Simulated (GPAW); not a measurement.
**How the form of the self-energy moves the gap of Bi2SO2 (Pnnm)**

Aim: compare treatments of exchange, screening and correlation for the gap of Bi2SO2 (Pnnm).

Program: GPAW 26.7.0. Level of theory: LDA and many-body steps on it, plane waves. Results are calculated unless marked as measured.

Report form: the programs' logs are mostly left out.

## Step 1: Set-up

The structure is orthorhombic, space group Pnnm (No. 58). Conventional cell: a = 3.877 Å, b = 11.964 Å, c = 3.843 Å, α = 90.00°, β = 90.00°, γ = 90.00°. Nearest to Bi lie 4 O at 2.24 to 2.38 Å and 2 S at 3.05 Å. Nearest to S lie 4 Bi at 3.05 Å. O has 4 Bi at 2.24 to 2.38 Å nearest. Farther neighbours and most contacts between anions are not listed.

Structure file:

```xyz
10
Lattice="3.8773 0.0000 0.0000 0.0000 11.9637 0.0000 0.0000 0.0000 3.8426" Properties=species:S:1:pos:R:3 pbc="T T T"
Bi    1.6259   10.2424    1.9213
Bi    2.2514    1.7213    1.9213
Bi    3.5645    7.7032    0.0000
Bi    0.3128    4.2605    0.0000
S     0.0000    0.0000    0.0000
S     1.9386    5.9818    1.9213
O     1.7099    8.9621    0.0000
O     2.1674    3.0016    0.0000
O     3.6485    8.9834    1.9213
O     0.2288    2.9803    1.9213
```

The cell and positions are those that the Materials Project relaxed with its own functionals (PBE, PBE+U or r2SCAN), kept fixed. Spin-orbit coupling is left out unless a step names it.

## Step 2: Empty states on the mesh, 4×1×4 mesh, 222 bands

This step: GPAW 26.7.0; DFT, LDA, plane waves, PAW.

The sums over transitions need many empty states on a uniform mesh; this step solves for them.

Input file run.py:

```python
import json
import numpy as np
from gpaw.mpi import world
from gpaw import GPAW

calc = GPAW('gs.gpw').fixed_density(kpts={'size': (4, 1, 4), 'gamma': True},
    nbands=259,
    convergence={'bands': 222},
    txt='nscf.txt')
calc.write('full.gpw', mode='all')
res = {}
kpts = calc.get_ibz_k_points()
res['kpts'] = kpts
res['eigenvalues'] = [calc.get_eigenvalues(kpt=k) for k in range(len(kpts))]
res['n_electrons'] = calc.get_number_of_electrons()

if world.rank == 0:
    with open('result.json', 'w') as f:
        json.dump(res, f, default=lambda x: x.tolist())
```

Started as:

```
mpirun -n 4 gpaw python run.py
```

Wall time 2.5 min (4 MPI ranks of Intel Xeon 6975P-C (Granite Rapids), shared host); peak memory 1.3 GiB.

Numbers from this step:

```
gap                                                           : 0.7403 eV
k of the valence top                                          : 0.5, 0, 0
k of the conduction bottom                                    : 0, 0, 0
least direct gap                                              : 1.074 eV
k points computed                                             : 9
lowest point of the top converged band, above the valence top : 48.82 eV
```

On this mesh the gap is 0.740 eV.

## Step 3: G0W0, Godby-Needs plasmon pole

Now the one-shot GW correction: screening in the RPA, then the self-energy of the levels asked for.

This step: G0W0 with a vertex from the rALDA kernel on LDA, plane waves, PAW.

Input file run.py:

```python
import json
import numpy as np
from gpaw.mpi import world
from gpaw.response.g0w0 import G0W0

gw = G0W0('full.gpw',
    filename='gw',
    kpts=[0, 6],
    bands=(46, 50),
    ecut=65,
    nbands=212,
    integrate_gamma='WS',
    ppa=True,
    xc='rALDA',
    fxc_mode=None,
    fxc_modes=['GWP', 'GWS', 'GWG'],
    do_GW_too=True)
gw.calculate()
res = {mode: {k: v for k, v in r.items() if k != 'sigma_eskwn'}
       for mode, r in gw.all_results.items()}

if world.rank == 0:
    with open('result.json', 'w') as f:
        json.dump(res, f, default=lambda x: x.tolist())
```

Started as:

```
mpirun -n 4 gpaw python run.py
```

It took 26 min on 4 MPI ranks; peak memory 12 GiB; 1.7 h of CPU time.

This step gave:

| Item | Value |
| --- | --- |
| gap with the vertex in the polarisability | 0.9885 eV |
| gap with the vertex in the self-energy | 1.288 eV |
| gap with the vertex in both | 1.203 eV |
| G0W0 gap on the points computed | 1.090 eV |
| least direct G0W0 gap on the computed points | 1.772 eV |
| Z at the valence top | 0.7817 |
| Z at the conduction bottom | 0.8166 |
| starting gap on the mesh | 0.7403 eV |
| k of the valence top | 0.5, 0, 0 |
| k of the conduction bottom | 0, 0, 0 |

The gap on the mesh goes from 0.74 eV to 1.09 eV, a correction of +0.35 eV.

## Step 4: G0W0 with rALDA vertex

run.py, as its differences from that of step 3:

```diff
@@ -9,4 +9,4 @@
     bands=(46, 50),
-    ecut=65,
-    nbands=212,
+    ecut=39,
+    nbands=98,
     integrate_gamma='WS',
@@ -14,5 +14,3 @@
     xc='rALDA',
-    fxc_mode=None,
-    fxc_modes=['GWP', 'GWS', 'GWG'],
-    do_GW_too=True)
+    fxc_mode='GWG')
 gw.calculate()
```

Started as:

```
mpirun -n 4 gpaw python run.py
```

Run time: 6 min. Hardware: 4 MPI ranks; peak memory 6.4 GiB.

Numbers from this step:

- quasiparticle gap on the points computed: 1.223 eV
- least direct quasiparticle gap on the computed points: 1.804 eV
- Z at the valence top: 0.7847
- Z at the conduction bottom: 0.8270
- starting gap on the mesh: 0.7403 eV
- k of the valence top: 0.5, 0, 0
- k of the conduction bottom: 0, 0, 0

Against G0W0 in GPAW (4×1×4 mesh, 212 bands, screening to 65 eV, Godby-Needs plasmon pole), the gap moves by +0.132 eV.

## Step 5: Side by side

Times are wall times on 4 MPI ranks of Intel Xeon 6975P-C (Granite Rapids), shared host, good to a factor of about two.

```csv
run,mesh,bands,screening cutoff (eV),DFT gap (eV),gap on the mesh (eV),direct (eV),time
"G0W0, Godby-Needs plasmon pole",4×1×4,212,65,0.740,1.090,1.772,26 min
G0W0 with rALDA vertex,4×1×4,98,39,0.740,1.223,1.804,6 min
```

## Step 6: Summary of results

```json
{"G0W0, Godby-Needs plasmon pole": "1.090 eV", "G0W0 with rALDA vertex": "1.223 eV", "known limits": "not at the basis limit; no spin-orbit coupling; coarse k mesh"}
```

**Reading.** G0W0 with rALDA vertex: +0.132 eV against G0W0, Godby-Needs plasmon pole, at other bands or cutoff, so not like for like. With the rALDA kernel as a vertex the gap is 0.99 eV (in the polarisability), 1.29 eV (in the self-energy) and 1.20 eV (in both), against 1.09 eV without. Bands and cutoff are finite, so the gap is not at the basis limit. The miss can reach some tenths of an eV and take either sign; the mesh is an error of its own. These stock PAW sets were not made for GW. In the G0W0 runs levels were corrected at 2 k points alone, so a gap called «on the mesh» is the least over those, and an edge elsewhere would be missed. The 4×1×4 mesh is coarse for this cell, which bears on the long-range parts of exchange and screening. Mesh or cutoff lie under what a gap needs, so these runs test behaviour and cost; their gaps are not to be quoted. Where an edge is built on 6p states of lead, bismuth or thallium, scalar-relativistic gaps usually stand too wide, by a few tenths to over one eV. The many-body steps are scalar-relativistic: spin-orbit coupling is not in them.

[Paths, hosts, dates, memory and timing lines, banners, echoed tables and standing remarks are left out of the program output.]

[Logs are printed without paths, hosts, clocks, repeated set-up lines and the standing remarks that a program may print on its own settings, such as how far it seeks lower states.]

[Runs of the session that timed out or met a known fault of the program may be left out.]

[Hosts, paths, dates, database ids (printed as entryN), source tags and the programs' standing remarks are cut or masked in the printed files.]
